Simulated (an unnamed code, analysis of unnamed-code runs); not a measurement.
# The antisite Al_Sr in SrAl2S4 (Cccm) at charge 0, part 2 of 2

Aim: the structure, spin and electronic states of Al_Sr in SrAl2S4 (Cccm) with charge 0. The model is a cell of 56 host atoms with 1 Sr taken out and 1 Al put in.

unnamed code; plane-wave PAW DFT, PBEsol; relaxation and single points of a defect supercell.

So far: The starting structure; Relaxing the atoms, PBEsol.

## (3) Levels and charges at this geometry

Level of this step: plane-wave PAW DFT, PBEsol; single point of a neutral defect supercell on the structure relaxed with PBEsol (unnamed code).

This run also reports how far each state near the gap is spread, and the spin density at the nuclei.

File q0_M1.point/input.yaml:

```yaml
crystal:
  checkpoint: "../q0_M1.relax_smeared.run"
  host: checkpoint
basis:
  ecutwfc: 420
  xc_grid: 2
hamiltonian:
  xc: pbesol
kpoints:
  mp_grid: { grid: [1, 1, 1] }
magnetization:
  spin_polarized: true
  initial_magnetization: 1
  spin_locking: { lock_magnetization: hard }
scf:
  occupations: { method: fermi_dirac, width: 0.01 }
  max_iter: 100
output:
  forces: true
  eigenvalues: true
  charged_corrections:
    epsilon: [5.15, 4.65, 4.64]
    static_epsilon: [9.32, 8.46, 7.92]
    defect_position: [0.875, 0.375, 0.125]
  eigenstates: { localisation: true }
  populations: true
  efg: {}
  band_densities: [{ bands: [v1, v1] }, { bands: [c1, c1] }]
  write_density: true
  write_potential: true
  volumetric_format: npy
checkpoint:
  read: "../q0_M1.relax_smeared.run"
  write: "../q0_M1.point.run"
  compress: false
  write_wavefunctions: false
  write_every: 100000
```

On the command line:

```console
$ dft run input.yaml --threads 4 --pin off --max-ram 7536MiB --backend cpu --events-out ev --progress --plain --runs-dir out
```

Numbers of over 12 decimals in the logs are rounded to 6 here.

The program printed:

```text
[...]
crystal.checkpoint: the structure is that of <dir>, a `relax` run, at its step 9: its result, under pbesol at a charge of 0 e; 56 atoms read, 0 with a starting moment; crystal.structure_sha256 for this input is
Sr: output.efg is read without spin–orbit coupling, which moves field gradients at and beside such atoms by some per cent and up to a factor of two; PAW files take it under magnetization.noncollinear and magnetization.spin_orbit
[...]
Crystal: 56 atoms, lattice volume = 1277.713 Å³
Basis set: ecut = 420 eV, 24919 PW (Γ), exchange–correlation on 200×162×160 points (8 copies of the dense FFT grid, shifted against one another)
Bands: 213, of which v1, the nominal top of the filled ones, is band 157 counted from 1 (156 counted from 0)
Symmetry: 1 space group operations
[...]
k-points: 1
[...]
Starting moments: Σ|m| = 1 μB on 56 of 56 sites; this step starts from the density that it was given
[...]
SCF iter   1: F=—  HF=-61756.580586 eV  |F-HF|=—  |Δ(HF+E_count)|=         —  Δρ=4.70e-7 (↑4.70e-7 ↓4.62e-7)  dr2=1.21e-8  dr2_m=1.08e-10  M=1.000 μB ∫|m|=1.056 μB  β_m=0.30  ethr=1.22e-11  ⟨swp⟩=6.0  Hψ=1038  notcnv=0
[...]
SCF iter   2: F=-61756.580586 eV  HF=-61756.580586 eV  |F-HF|=5.96e-9  |Δ(HF+E_count)|=   3.39e-9  Δρ=3.54e-7 (↑3.54e-7 ↓3.47e-7)  dr2=7.03e-9  dr2_m=6.13e-11  M=1.000 μB ∫|m|=1.056 μB  ethr=3.88e-12  ⟨swp⟩=7.0  Hψ=2100  notcnv=0
SCF 1 converged in 2 iterations: F = -61756.580586 eV  dr2 = 7.03e-9
[...]
SCF converged after 2 iterations
Magnetization: 1.0000 μB (157.0000 up, 156.0000 down)
Absolute magnetization: 1.0566 μB (∫|ρ↑−ρ↓|, with the PAW one-centre terms)
[...]
Per-site moments (μB) at R_I (Å): [(0.00212847, 1.247611), (0.000384146, 1.263548), (0.298461, 1.077200), [... 53 left out ...]
Free energy (F): -61756.580586 eV
[...]
Internal energy: -61756.580586 eV  (E = F + TS)
E sigma→0 (E₀):  -61756.580586 eV
Fermi energy:    5.954700 (↑ 6.633781, ↓ 5.315713) eV
[...]
--- Forces (eV/Å), atoms counted from 1 ---
  atom   1  Sr    -0.00150093    -0.00355207    -0.00081078
  atom   2  Sr    -0.00077077     0.00110891    -0.00093147
  atom   3  Al     0.00021248     0.00131630    -0.00165104
  [... 11 atoms left out ...]
  atom  15  Al     0.00127311    -0.00279302    -0.00013101
  [... 11 atoms left out ...]
  atom  27  S      0.00058217    -0.00045579    -0.00003520
  [... 3 atoms left out ...]
  atom  31  S     -0.00042008     0.00051978    -0.00064390
  [... 3 atoms left out ...]
  atom  35  S      0.00080736    -0.00128969     0.00033164
  [... 2 atoms left out ...]
  atom  38  S      0.00012611    -0.00011932     0.00109050
  [... 4 atoms left out ...]
  atom  43  S      0.00060552     0.00057960     0.00025226
  atom  44  S      0.00002836    -0.00077483     0.00176328
  atom  45  S     -0.00026399     0.00169209     0.00160907
  [... 1 atom left out ...]
  atom  47  S      0.00165387    -0.00039691    -0.00084704
  [... 9 atoms left out ...]
  max |Σ_I F_I| component: 3.85e-5 eV/Å
--- PAW observables at the nuclei: V_zz in 10²¹ V/m², potentials from the cell's mean, atoms counted from 1 ---
  [... 4 lines on atoms farther from the defect left out ...]
  atom   3  Al V_zz =    +2.060948   η = 0.0341   by run symmetry: allowed
            electrostatic potential = -1224.995248 V   contact ρ = 10049.938183 e/Å³   contact ρ_s (e/Å³): all electrons +13.019591, valence +13.062367
  [... 22 lines on atoms farther from the defect left out ...]
  atom  15  Al V_zz =    +1.165557   η = 0.7888   by run symmetry: allowed
[...]
atom  27  S  V_zz =    -4.347133   η = 0.6701   by run symmetry: allowed
[...]
atom  31  S  V_zz =    -5.466718   η = 0.6015   by run symmetry: allowed
[...]
atom  35  S  V_zz =    -5.465421   η = 0.6011   by run symmetry: allowed
[...]
atom  38  S  V_zz =    -4.350315   η = 0.6723   by run symmetry: allowed
[...]
atom  43  S  V_zz =    -5.651535   η = 0.5129   by run symmetry: allowed
[...]
atom  44  S  V_zz =    -4.374250   η = 0.6666   by run symmetry: allowed
[...]
atom  45  S  V_zz =    -4.381025   η = 0.6655   by run symmetry: allowed
[...]
atom  47  S  V_zz =    -5.655611   η = 0.5104   by run symmetry: allowed
[...]
--- Band table (eV) ---
[...]
--- Löwdin populations: 56 sites ---
  site symbol       q [e]    m [muB]
     0     Sr      8.3148     0.0054
     1     Sr      8.3090     0.0036
     2     Al      2.5839     0.6332
  [... 11 atoms left out ...]
    14     Al      2.4321     0.0010
  [... 11 atoms left out ...]
    26      S      6.3907     0.0484
  [... 3 atoms left out ...]
    30      S      6.4823     0.0070
  [... 3 atoms left out ...]
    34      S      6.4821     0.0071
  [... 2 atoms left out ...]
    37      S      6.3908     0.0484
  [... 4 atoms left out ...]
    42      S      6.4864     0.0031
    43      S      6.3840     0.0437
    44      S      6.3840     0.0436
  [... 1 atom left out ...]
    46      S      6.4864     0.0031
  [... 9 atoms left out ...]
  spilling = 0.012194 (of n_electrons = 313.000000)
--- Band densities, each state counted as filled ---
  window                                       electrons  max residual (eV)  cut levels
  bands: [v1, v1]                    1.000000 + 1.000000             1.2e-5           0
  bands: [c1, c1]                    1.000000 + 1.000000             1.9e-5           0
```

The job ended after 15 s (4 threads of Arm Neoverse V2, shared host; peak memory 1.9 GiB; 56 s of CPU time).

States next to the filling edge at the first k-point, on the run's own zero (eigenstates.tsv). The participation number counts the atoms that a state is spread over, of 56; bands count from 0.

```tsv
spin	band	energy (eV)	occupation	participation	largest share on	share
down	150	4.044	1.00	40.5	S49	0.04
down	151	4.136	1.00	26.6	S40	0.06
down	152	4.217	1.00	33.6	S35	0.06
down	153	4.238	1.00	35.5	S35	0.05
down	154	4.247	1.00	35.0	S31	0.05
down	155	4.337	1.00	17.6	S47	0.11
down	156	6.294	0.00	5.2	Al3	0.41
down	157	7.839	0.00	12.3	Al3	0.25
down	158	8.206	0.00	35.3	Sr6	0.08
down	159	8.252	0.00	44.5	Sr5	0.05
down	160	8.448	0.00	45.4	Al18	0.04
up	151	4.126	1.00	26.2	S40	0.06
up	152	4.208	1.00	33.9	S35	0.06
up	153	4.231	1.00	35.5	S35	0.05
up	154	4.240	1.00	35.0	S31	0.05
up	155	4.329	1.00	18.0	S47	0.11
up	156	5.615	1.00	4.9	Al3	0.43
up	157	7.652	0.00	8.3	Al3	0.32
up	158	8.190	0.00	35.6	Sr6	0.08
up	159	8.242	0.00	43.5	Sr1	0.05
up	160	8.387	0.00	35.9	Al3	0.09
up	161	8.436	0.00	33.8	Al3	0.10
```

Under PBEsol at the zone centre alone, the highest filled state is spin up, spread over 5 of 56 atoms, and the lowest empty one, 0.68 eV above it, is spin down, spread over 5 of 56 atoms.

Valence electrons by atom (Löwdin), nearest atoms first, with the excess over far atoms of the same element, which can also hold differences between inequivalent host sites (the log counts sites from 0):

```tsv
atom	distance from the centre (Å)	electrons	excess
Al3	0.71	2.584	0.129
S27	2.87	6.391	-0.180
S38	2.88	6.391	-0.180
S45	2.89	6.384	-0.187
S44	2.91	6.384	-0.187
S31	3.07	6.482	-0.089
S35	3.08	6.482	-0.089
S43	3.13	6.486	-0.085
```

The largest moments in the atoms' spheres: Al3 0.30, S38 0.04, S27 0.04, S44 0.03, S45 0.03, S35 0.01 μB.

Contact couplings A = (2/3) μ0 ge μB gN μN ρs / (2S h), for each element's most abundant magnetic isotope:

```tsv
atom	isotope	distance from the centre (Å)	contact spin density (e/Å³)	A (MHz)
Al3	27Al	0.71	13.0	2248.9
S44	33S	2.91	0.557	28.4
S45	33S	2.89	0.557	28.3
S38	33S	2.88	0.555	28.2
S27	33S	2.87	0.554	28.2
Al18	27Al	4.61	0.115	19.8
Al16	27Al	4.61	0.114	19.8
Al9	27Al	4.59	0.0731	12.6
Al22	27Al	4.60	0.0730	12.6
S35	33S	3.08	0.123	6.3
```

Spin density in the ac plane at fractional y = 0.375, through the centre, with atoms of Sr and Al and S within 0.45 Å of it.

Ten even steps from '0' (0.00 e/Å³) to '9' (0.12 e/Å³), each cell a mean:
```
00010000000000000000000000000000000000111
00000001000000000000000000000000000000000
00000000100000000000000000000000000001110
00000000000000000000000000000000000000011
00000000000000000000000000000000000000000
00000000000000000000000000000000000000000
00000000000000000000000000000000000000000
00000000000000000000000000000000000000000
00000000000000000000000000000000000000000
00000000000000000000000000000000000000000
00000000000000000000000000000000000000000
00000000000000000000000000000000000000000
00000000000000000000000000000000000000000
00000000000000000000000000000000000000000
00000000000000000000000000000000000000000
00000000000000000000000000000000000000000
00000000000000000000000000000000000000000
00000000000000000000000000000000111000000
00000000000000000000000000000001233310000
00000000000000000000000000000001357753100
00000000000000000000000000000000258997420
00000000000000000000000000000000026777641
00000000000000000000000000000000002454442
00000000000000000000000000000000000123332
```
Columns run along a (14.7 Å), rows up along c (11.9 Å). Atoms in or near the plane, at fractional coordinates: Sr at (0.88, 0.62), Al at (0.62, 0.12), Al at (0.61, 0.62), Al at (0.12, 0.14), Al at (0.13, 0.64), S at (0.67, 0.41), S at (0.16, 0.43), S at (0.15, 0.94), S at (0.91, 0.34), S at (0.93, 0.85), S at (0.42, 0.33), S at (0.41, 0.83).

Electrostatic potential energy in the ac plane at fractional y = 0.375, through the centre, with atoms of Sr and Al and S within 0.45 Å of it. With pseudopotentials it is smooth inside the atoms' cores, unlike the true potential.

Ten even steps from '0' (-32 eV) to '9' (10 eV), each cell a mean:
```
88610047999999999999999852358899999988888
99850004899999988899999961014899999866789
99997324799999963358999996202699999830037
79999888899999972003799999865689999961001
48999999999999996200489999999899999996200
57888999999999999743478999999998888899754
87655689999999999998877678999998654578998
98645557999999999999986445689998610015899
99756765799999999999997567558998730000479
99975554589999999999998656656899872000058
89887655679999999999999875545799997510157
89753478889999999999999877767899999876668
99840015899999999999999731368999999998888
99972001699999998999999840015899999878899
99998411489999975468999984102799999742369
99999987789999983003799999755799999840015
78999999999999997200279999999999999984101
67888999999999999742268999999999999998644
87555789999999999998777778899999999999998
97556568999999999999987545689999988789999
98656755899999999999998556557999986556899
99865554689999999999999756755799986444579
99887655789999999999999976544689998644468
88634678889999999999999877766789999875567
```
Columns run along a (14.7 Å; values clipped at the 3rd and 97th percentile), rows up along c (11.9 Å). Atoms in or near the plane, at fractional coordinates: Sr at (0.88, 0.62), Al at (0.62, 0.12), Al at (0.61, 0.62), Al at (0.12, 0.14), Al at (0.13, 0.64), S at (0.67, 0.41), S at (0.16, 0.43), S at (0.15, 0.94), S at (0.91, 0.34), S at (0.93, 0.85), S at (0.42, 0.33), S at (0.41, 0.83).

Valence density in the ac plane at fractional y = 0.375, through the centre, with atoms of Sr and Al and S within 0.45 Å of it. It is the smooth field of the valence electrons, not physical close to the nuclei.

Values in e/Å³, 13 rows by 16 columns, each cell a mean:
```
0.2 0.9 0.9 0.2 0.0 0.1 0.2 0.1 0.1 0.6 1.0 0.3 0.1 0.2 0.4 0.2
0.2 0.3 0.8 0.3 0.1 0.2 0.9 0.6 0.1 0.2 0.9 0.7 0.1 0.2 0.9 0.8
0.6 0.1 0.1 0.1 0.0 0.1 0.6 1.0 0.4 0.1 0.1 0.3 0.1 0.1 0.5 1.0
0.4 0.2 0.1 0.0 0.0 0.0 0.1 0.4 0.5 0.2 0.1 0.1 0.3 0.8 0.2 0.3
0.1 0.1 0.1 0.1 0.0 0.0 0.0 0.0 0.2 0.1 0.1 0.1 0.2 2.1 1.7 0.2
0.2 0.4 0.2 0.1 0.0 0.0 0.0 0.0 0.1 0.3 0.2 0.1 0.1 0.7 2.0 0.7
0.2 0.9 0.8 0.2 0.0 0.0 0.0 0.0 0.1 0.7 0.7 0.2 0.1 0.1 0.3 0.2
0.1 0.5 1.0 0.6 0.1 0.2 0.5 0.2 0.1 0.6 1.0 0.5 0.1 0.2 0.7 0.3
0.2 0.1 0.3 0.4 0.1 0.1 0.8 1.0 0.3 0.1 0.5 0.5 0.1 0.2 0.9 0.9
0.6 0.1 0.1 0.1 0.0 0.0 0.3 0.8 0.6 0.1 0.1 0.1 0.1 0.1 0.3 0.8
0.3 0.1 0.1 0.1 0.0 0.0 0.0 0.1 0.3 0.2 0.1 0.1 0.1 0.1 0.1 0.1
0.1 0.2 0.1 0.1 0.0 0.0 0.0 0.0 0.1 0.1 0.1 0.1 0.1 0.1 0.1 0.1
0.3 0.7 0.4 0.1 0.0 0.0 0.0 0.0 0.1 0.4 0.4 0.1 0.1 0.1 0.2 0.2
```
Columns run along a (14.7 Å), rows up along c (11.9 Å). Atoms in or near the plane, at fractional coordinates: Sr at (0.88, 0.62), Al at (0.62, 0.12), Al at (0.61, 0.62), Al at (0.12, 0.14), Al at (0.13, 0.64), S at (0.67, 0.41), S at (0.16, 0.43), S at (0.15, 0.94), S at (0.91, 0.34), S at (0.93, 0.85), S at (0.42, 0.33), S at (0.41, 0.83).

## (4) Outcome

```json
{
 "charge": "0",
 "total moment": "1.00 μB, locked in the input",
 "energy gained in the first finished relaxation of this state as set up": "0.90 eV, from the randomly displaced start",
 "largest displacement from the ideal sites": "0.71 Å",
 "neighbours of Al3": "S 2.61, S 2.61, S 2.62, S 2.62, S 3.46, S 3.46 Å",
 "move of Al3 off its site": "0.71 Å",
 "highest filled state at the first k-point": "spin up, spread over 5 of 56 atoms",
 "lowest empty state at the first k-point": "0.68 eV above it, spin down, spread over 5 of 56 atoms",
 "largest contact hyperfine coupling": "2249 MHz (27Al, Al3)"
}
```

What this shows: At charge 0 the cell relaxes by 0.90 eV from its start (a figure that depends in part on that start) in its first finished relaxation; after the last one (PBEsol) atoms stand up to 0.71 Å from the ideal sites; at the first k-point the highest filled state is spread over 5 of 56 atoms and the lowest empty one lies 0.68 eV above it. The energy fell by 0.903 eV from the randomly displaced start; against the sites as typed, Al3 ends farthest off, by 0.71 Å, once the mean shift is taken out. Al3 ends 0.71 Å from where it was put, so the defect's name tells the start alone. What this leaves open: sampling at the zone centre alone can move energies of charged and open-shell states by tenths of an eV or more in cells of this size; PBEsol makes the gap too small and tends to spread out bound carriers.

[Logs are printed without paths, hosts, clocks, repeated set-up lines and the standing remarks that a program may print on its own settings, such as how far it seeks lower states.]

[Hosts, paths, dates, database ids (printed as entryN), source tags and the programs' standing remarks are cut or masked in the printed files.]

[A defect's name tells the site on which it was built; relaxed atoms can leave that site.]

[For some hosts the program warned that the k-mesh of the response run may be too coarse for force constants and the static dielectric constant; such warnings are not shown here.]
